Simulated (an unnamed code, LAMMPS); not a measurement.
# Convergence of a linear-scaling basis for glassy 76SiO2-9BaO-7SrO-4Li2O-4ZrO2 (mol %) (128 atoms)

Wanted: errors and times of a linear-scaling basis for glassy 76SiO2-9BaO-7SrO-4Li2O-4ZrO2 (mol %) (128 atoms). A setting counts as converged where the r.m.s. difference of forces stays under 1 % of the r.m.s. force.

Program: the unnamed code. Level of theory: Kohn-Sham DFT, PBE, PAW (set soft_2), plane waves. Results are calculated unless marked as measured.

Report form: the programs' logs are mostly left out.

## 1. Starting point

The cell holds 128 atoms: 34 Si, 4 Ba, 3 Sr, 4 Li, 2 Zr and 81 O. Its edges and angles: a = 12.045 Å, b = 12.045 Å, c = 12.045 Å, α = 90.0°, β = 90.0°, γ = 90.0°. 128 atoms (34 Si, 4 Ba, 3 Sr, 4 Li, 2 Zr, 81 O) placed at random at 2.87 g/cm³, melted at 4000 K for 10 ps at fixed volume with the Morse and Coulomb pair potential with partial charges (Pedone, Malavasi, Menziani, Cormack and Segre, J. Phys. Chem. B 110, 11780 (2006)). Quenched from 4000 K to 300 K at 1000 K/ps and fixed volume, held 10 ps at zero pressure, then minimised at fixed cell.

Limits known from the start: The quench rate of 1000 K/ps is many orders above laboratory rates, so the cell is likely richer in defects and strain than a real sample. The network of bonds at the start is that of the classical potential that made the cell, and needn't be the one that DFT or experiment would give. Sampling is at Γ alone, for a cell whose shortest periodic width is 12 Å. Spin–orbit coupling is left out, which matters for the levels of the heavy elements.

## 2. The classical run that made the cell

A classical potential makes the cell, at a small fraction of what the same run would cost in DFT.

This step: classical MD, Morse and Coulomb pair potential with partial charges (Pedone, Malavasi, Menziani, Cormack and Segre, J. Phys. Chem. B 110, 11780 (2006)) (LAMMPS 22 Jul 2025 - Update 4).

in.lmp reads:

```
# melt-quench of Si34Ba4Sr3Li4Zr2O81
units metal
atom_style charge
boundary p p p
region box block 0 12.3779 0 12.3779 0 12.3779
create_box 6 box
mass 1 28.0850   # Si
mass 2 137.3270   # Ba
mass 3 87.6200   # Sr
mass 4 6.9400   # Li
mass 5 91.2240   # Zr
mass 6 15.9990   # O
create_atoms 1 random 34 82850 NULL overlap 1.5 maxtry 2000
create_atoms 2 random 4 82857 NULL overlap 1.5 maxtry 2000
create_atoms 3 random 3 82864 NULL overlap 1.5 maxtry 2000
create_atoms 4 random 4 82871 NULL overlap 1.5 maxtry 2000
create_atoms 5 random 2 82878 NULL overlap 1.5 maxtry 2000
create_atoms 6 random 81 82885 NULL overlap 1.5 maxtry 2000
pair_style hybrid/overlay pedone 5.5 coul/long 8.0
pair_coeff * * coul/long
pair_coeff 1 6 pedone 0.340554 2.006700 2.100000 1   # Si-O
pair_coeff 2 6 pedone 0.065011 1.547596 3.393410 5   # Ba-O
pair_coeff 3 6 pedone 0.019623 1.886000 3.328330 3   # Sr-O
pair_coeff 4 6 pedone 0.001114 3.429506 2.681360 1   # Li-O
pair_coeff 5 6 pedone 0.206237 2.479675 2.436997 1   # Zr-O
pair_coeff 6 6 pedone 0.042395 1.379316 3.618701 22   # O-O
set type 1 charge 2.4
set type 2 charge 1.2
set type 3 charge 1.2
set type 4 charge 0.6
set type 5 charge 2.4
set type 6 charge -1.2
kspace_style pppm 1.0e-4
neigh_modify delay 0 every 1 check yes
# [... 22 lines left out ...]
thermo 1666
fix md all npt temp 300 300 0.2 iso 0 0 2
run 5000 post no
unfix md
thermo 100
min_style cg
minimize 0 1e-3 2000 20000
write_dump all custom glass.dump id type xs ys zs modify sort id
```

Started as:

```sh
lmp -in in.lmp -log none -nocite
```

## 3. Plane-wave single point

The first run fixes the reference, at a cutoff of 420 eV.

input.yaml reads:

```yaml
crystal:
  lattice:
    - [12.04462, 0.0, 0.0]
    - [0.0, 12.04462, 0.0]
    - [0.0, 0.0, 12.04462]
  atoms:
    - { symbol: Si, position: [0.77485, 0.15128, 0.32006] }
    - { symbol: Si, position: [0.86902, 0.07821, 0.67936] }
    - { symbol: Si, position: [0.43684, 0.13207, 0.29908] }
    - { symbol: Si, position: [0.00414, 0.88259, 0.75288] }
    - { symbol: Si, position: [0.62398, 0.35581, 0.6638] }
    - { symbol: Si, position: [0.66518, 0.73579, 0.03682] }
    - { symbol: Si, position: [0.46666, 0.87486, 0.33187] }
    - { symbol: Si, position: [0.28106, 0.10832, 0.62091] }
    - { symbol: Si, position: [0.68218, 0.3986, 0.24749] }
    - { symbol: Si, position: [0.8387, 0.38387, 0.0481] }
    - { symbol: Si, position: [0.3282, 0.01719, 0.95404] }
    - { symbol: Si, position: [0.48788, 0.34275, 0.46019] }
    - { symbol: Si, position: [0.67808, 0.73735, 0.29111] }
    - { symbol: Si, position: [0.99797, 0.99672, 0.98887] }
    - { symbol: Si, position: [0.51446, 0.3376, 0.87406] }
    - { symbol: Si, position: [0.14962, 0.90895, 0.54458] }
    - { symbol: Si, position: [0.89783, 0.81947, 0.41156] }
    - { symbol: Si, position: [0.07029, 0.64548, 0.7706] }
    - { symbol: Si, position: [0.81546, 0.4897, 0.59096] }
    - { symbol: Si, position: [0.47757, 0.56236, 0.96784] }
    - { symbol: Si, position: [0.00381, 0.10444, 0.45884] }
    - { symbol: Si, position: [0.8948, 0.47941, 0.82178] }
    - { symbol: Si, position: [0.79357, 0.12208, 0.06322] }
    - { symbol: Si, position: [0.57019, 0.93001, 0.91289] }
    - { symbol: Si, position: [0.5321, 0.14127, 0.04511] }
    - { symbol: Si, position: [0.23008, 0.22348, 0.40144] }
    - { symbol: Si, position: [0.07078, 0.47942, 0.56465] }
    - { symbol: Si, position: [0.27548, 0.50295, 0.41233] }
    - { symbol: Si, position: [0.32518, 0.74339, 0.51989] }
    - { symbol: Si, position: [0.71916, 0.99299, 0.49834] }
    - { symbol: Si, position: [0.06517, 0.90397, 0.21754] }
    - { symbol: Si, position: [0.29865, 0.84087, 0.13141] }
    [... 90 atom lines left out ...]
    - { symbol: O, position: [0.30491, 0.15579, 0.308] }
    - { symbol: O, position: [0.72131, 0.2698, 0.29502] }
    - { symbol: O, position: [0.0535, 0.98038, 0.48126] }
    - { symbol: O, position: [0.39809, 0.83595, 0.22041] }
    - { symbol: O, position: [0.95525, 0.74661, 0.49785] }
    - { symbol: O, position: [0.96464, 0.13936, 0.58831] }
kpoints:
  mp_grid: { grid: [1, 1, 1] }
hamiltonian:
  xc: pbe
scf:
  occupations: { method: fixed }
output:
  forces: true
  stress: true
  populations: true
  dos:
    method: { smearing: { sigma: 0.15 } }
    de: 0.1
    projected: { site_lists: { Ba: [Ba], Li: [Li], O: [O], Si: [Si], Sr: [Sr] } }
  eigenvalues: true
  write_density: true
  write_potential: true
  volumetric_format: npy
```

Started as:

```sh
dft run input.yaml --threads 8 --pin off --max-ram 15872MiB --backend cpu --events-out ev --progress --plain --runs-dir out
```

It took 26 s on 8 threads of Arm Neoverse V1, shared host; peak memory 2.7 GiB.

Numbers from this run:

* free energy: -111337.2376 eV
* free energy per atom: -869.8222 eV/atom
* SCF cycles: 9
* pressure: 5.452 GPa
* r.m.s. force component: 1.009 eV/Å
* longest force: 3.315 eV/Å
* Fermi energy: 5.122 eV
* gap (highest filled to lowest empty level): 2.571 eV
* spilling of the projection: 0.01309

The r.m.s. force component of 1.0 eV/Å and the pressure of 5.5 GPa set the scale for the differences below.

## 4. Support functions low

The cell is solved in localised support functions.

This step: Kohn-Sham DFT, PBE, PAW (set soft_2), localised support functions (low) (unnamed code).

input.yaml, the sections that differ from step 3:

```yaml
scf:
  occupations: { method: fixed }
  eigensolver: { kind: { support_functions: { accuracy: low } } }
  max_iter: 150
output:
  forces: true
  eigenvalues: true
# crystal, kpoints, hamiltonian: as in step 3
```

It took 1.7 min on 8 threads; peak memory 5.4 GiB; 13 min of CPU time.

The program notes that the band table was not solved further than the SCF left it and it switched symmetry off.

Keys that differ from the reference: support_functions.accuracy = "low" and scf.max_iter = 150.

Forces differ from the reference by 1.5 meV/Å r.m.s., 0.15 % of their size, well within a tolerance of 1 %; the energy by -4.6 meV/atom and the gap by -0.0052 eV. It took 1.7 min and 14 cycles; the reference's time can't be set against it, since the two runs asked for unlike analyses.

## 5. Support functions medium

The cell is solved in localised support functions. Besides, the program derives a nominal cutoff of 464 eV for this run, against the reference's 420.

This step: Kohn-Sham DFT, PBE, PAW (set soft_2), localised support functions (medium) (unnamed code).

input.yaml, the sections that differ from step 4:

```yaml
scf:
  occupations: { method: fixed }
  eigensolver: { kind: { support_functions: { accuracy: medium } } }
  max_iter: 150
# crystal, kpoints, hamiltonian, output: as in step 4
```

The job ended after 1.9 min (8 threads; peak memory 5.4 GiB; 15 min of CPU time).

Keys that differ from the reference: support_functions.accuracy = "medium" and scf.max_iter = 150.

Forces differ from the reference by 1.2 meV/Å r.m.s., 0.11 % of their size, well within a tolerance of 1 %; the energy by -4.6 meV/atom. It took 1.9 min and 16 cycles; the reference's time can't be set against it, since the two runs asked for unlike analyses.

## 6. Support functions medium, radius 3.11 Å

The radius confines each support function; a larger one gives more freedom and more work per atom.

input.yaml, the sections that differ from step 5:

```yaml
scf:
  occupations: { method: fixed }
  eigensolver: { kind: { support_functions: { accuracy: medium, radius: 3.11 } } }
  max_iter: 150
# crystal, kpoints, hamiltonian, output: as in step 5
```

It took 7.2 s on 8 threads; peak memory 0.56 GiB.

The program refuses radii under 3.48 Å for these atoms at this level.

## 7. Support functions medium, radius 3.55 Å

The radius confines each support function; a larger one gives more freedom and more work per atom. Besides, the program derives a nominal cutoff of 464 eV for this run, against the reference's 420.

input.yaml, the sections that differ from step 6:

```yaml
scf:
  occupations: { method: fixed }
  eigensolver: { kind: { support_functions: { accuracy: medium, radius: 3.55 } } }
  max_iter: 150
# crystal, kpoints, hamiltonian, output: as in step 6
```

Elapsed: 1.8 min, on 8 threads; peak memory 5.2 GiB; 14 min of CPU time.

Keys that differ from the reference: support_functions.accuracy = "medium", support_functions.radius = 3.55 and scf.max_iter = 150.

Forces differ from the reference by 0.98 meV/Å r.m.s., 0.097 % of their size, well within a tolerance of 1 %; the energy by -4.6 meV/atom. It took 1.8 min and 16 cycles; the reference's time can't be set against it, since the two runs asked for unlike analyses.

## 8. Support functions medium, radius 3.81 Å

input.yaml, the sections that differ from step 7:

```yaml
scf:
  occupations: { method: fixed }
  eigensolver: { kind: { support_functions: { accuracy: medium, radius: 3.81 } } }
  max_iter: 150
# crystal, kpoints, hamiltonian, output: as in step 7
```

It took 2.2 min on 8 threads; peak memory 5.7 GiB; 17 min of CPU time.

Keys that differ from the reference: support_functions.accuracy = "medium", support_functions.radius = 3.81 and scf.max_iter = 150.

Forces differ from the reference by 0.76 meV/Å r.m.s., 0.075 % of their size, well within a tolerance of 1 %; the energy by -4.6 meV/atom. It took 2.2 min and 16 cycles; the reference's time can't be set against it, since the two runs asked for unlike analyses.

## 9. Other settings

Changed here: scf.algorithm = "density_mixing", scf.mixing.algorithm = "msr1", scf.mixing.beta = 0.3 and scf.mixing.ndim = 2.

This step: Kohn-Sham DFT, PBE, PAW (set soft_2), plane waves (unnamed code).

input.yaml, the sections that differ from step 8:

```yaml
kpoints:
  mp_grid: { grid: [1, 1, 1], shift: [0.0, 0.0, 0.0] }
scf:
  occupations: { method: fixed }
  algorithm: density_mixing
  mixing: { algorithm: msr1, beta: 0.3, ndim: 2 }
output:
  forces: true
  stress: true
  populations: true
  dos:
    method: { smearing: { sigma: 0.1 } }
    de: 0.1
    projected: { site_lists: { Ba: [Ba], Li: [Li], O: [O], Si: [Si], Sr: [Sr] } }
  eigenvalues: true
# crystal, hamiltonian: as in step 8
```

The job ended after 29 s (8 threads; peak memory 2.7 GiB).

Forces differ from the reference by 0.016 meV/Å r.m.s., 0.0016 % of their size, well within a tolerance of 1 %.

## 10. What each setting buys

Differences are against the plane-wave reference (Kohn-Sham DFT, PBE, PAW (set soft_2), plane waves), whose r.m.s. force component is 1.01 eV/Å. Energies are set beside the reference only for runs with its functional, potentials and electron count. Times are for 8 threads of Arm Neoverse V1, shared host. The reference's time includes the DOS, the stress and grids, which some other runs skip.

```tsv
run	Δ force, r.m.s. (meV/Å)	share of r.m.s. force (%)	Δ energy (meV/atom)	Δ pressure (GPa)	Δ gap (eV)	cycles	time	host memory (GiB)
reference	-	-	-	-	-	9	26 s	2.7
support functions low	1.51	0.149	-4.63	-	-0.0052	14	1.7 min	5.4
support functions medium	1.16	0.115	-4.63	-	-0.0039	16	1.9 min	5.4
support functions medium, radius 3.55 Å	0.976	0.0968	-4.64	-	-0.0036	16	1.8 min	5.2
support functions medium, radius 3.81 Å	0.758	0.0751	-4.63	-	-0.0015	16	2.2 min	5.7
scf.algorithm = "density_mixing", scf.mixing.algorithm = "msr1", scf.mixing.beta = 0.3 and scf.mixing.ndim = 2	0.016	0.0016	0	0	0	13	29 s	2.7
```

## 11. The reference in detail

With the settings judged, the reference run is read for its physics.

Length of the force by element:

```tsv
element	coordination	atoms	mean length of the force (eV/Å)	spread	least	most
Ba	all	4	1.03	0.428	0.595	1.71
Li	all	4	0.693	0.178	0.386	0.819
O	all	81	1.65	0.726	0.484	3.32
Si	all	34	1.74	0.555	0.738	2.83
Sr	all	3	1.02	0.188	0.807	1.26
Zr	all	2	1.28	0.893	0.382	2.17
```

Löwdin charges by element (they lack the spilled electrons, 0.074 e an atom on average):

```tsv
element	coordination	atoms	mean charge (e)	spread	least	most
Ba	all	4	1.86	0.0136	1.83	1.87
Li	all	4	0.782	0.0176	0.762	0.810
O	all	81	-0.844	0.0822	-1.06	-0.73
Si	all	34	1.73	0.0445	1.65	1.80
Sr	all	3	1.80	0.0107	1.80	1.82
Zr	all	2	1.57	0.008	1.56	1.58
```

States in the cell by windows of 1 eV, zero at the Fermi level; the larger projections on atomic orbitals stand beside the total:

```tsv
from (eV)	to (eV)	total	O p	Si p	O s
-18	-17	24.7	0.4	3.2	18.8
-17	-16	11.6	0.2	1.0	6.1
-16	-15	13.8	0.3	0.3	1.8
-15	-14	1.5	0.1	0.0	0.1
-14	-13	5.0	0.1	0.0	0.0
-13	-12	9.1	0.2	0.0	0.1
-12	-11	12.2	1.9	0.2	0.2
-11	-10	11.5	7.7	0.6	0.5
-10	-9	16.6	11.3	1.3	0.8
-9	-8	24.6	17.7	3.1	1.0
-8	-7	32.2	24.4	5.7	0.6
-7	-6	31.5	24.2	5.3	0.6
-6	-5	45.7	37.2	4.1	2.1
-5	-4	76.1	65.8	4.4	2.3
-4	-3	84.1	76.3	2.9	1.4
-3	-2	82.0	76.6	1.8	0.8
-2	-1	59.7	56.6	1.0	0.4
-1	0	18.0	16.9	0.5	0.1
0	1	1.8	1.7	0.0	0.0
1	2	0.0	0.0	0.0	0.0
2	3	2.3	0.1	0.0	0.1
3	4	13.7	1.1	0.6	0.6
4	5	25.2	1.7	2.3	1.6
```

With fixed occupations the program's Fermi level is the highest filled level; weight inside the gap is the broadening of levels at its edges.

Between -26 and -18 eV lie 128 more states.

The stored curve holds about 690 of the 728 electrons; the rest, give or take the few that broadening carries across the Fermi level, lie in deeper levels below its range.

Not all projections were asked for or kept, so they needn't add up to the total.

The levels nearest the highest filled one (over half full), pooled over k-points and spins:

```tsv
level less the highest filled one (eV)	occupation
-0.432	2
-0.399	2
-0.148	2
-0.0507	2
-0.032	2
0	2
2.57	0
3.16	0
3.23	0
3.31	0
3.45	0
3.51	0
```

Electrostatic potential energy in the ac plane at fractional y = 0.240, with atoms of Si and Ba and Li and Zr and O within 0.2 Å of it. With pseudopotentials it is smooth inside the atoms' cores, unlike the true potential.

Ten even steps from '0' (-37 eV) to '9' (11 eV), each cell a mean:
```
9986100278999996100799999999999999
9997422578999998535899999999999999
9984137888999999888899999999999999
9885248987678999888899999999999999
6567789974247999999867999999999998
1003689985468999999866899999999985
0000589998889999999988999999999872
0002689999999999999888899999999874
6557899999999999999888899999999987
8889999999999999986789999999999999
9999999997789999986799999999999999
9999999984379999999999999999999999
9999987556689998889999999999999999
9997772001689997568999999999999999
9998861000689971016999999999999999
8889886335789982027999986678899998
5567888888999888789999951158899887
1114789999998888999999973478998863
0002689999988888999999999999998741
0013689999888889999999999999999852
4456899999988889999999999999999886
8888886799998899888899999998558998
9998864589999999888899999984004999
9987422579999998424899999996116999
```
Columns run along a (12.0 Å; values clipped at the 3rd and 97th percentile), rows up along c (12.0 Å). Atoms in or near the plane, at fractional coordinates: Si at (0.23, 0.40), Ba at (0.03, 0.21), Li at (0.30, 0.80), Zr at (0.04, 0.72), O at (0.85, 0.04), O at (0.51, 0.97), O at (0.48, 0.37).

(Continued in part 2 of 2.)

[Logs are printed without paths, hosts, clocks, repeated set-up lines and the standing remarks that a program may print on its own settings, such as how far it seeks lower states.]

[Hosts, paths, dates, database ids (printed as entryN), source tags and the programs' standing remarks are cut or masked in the printed files.]
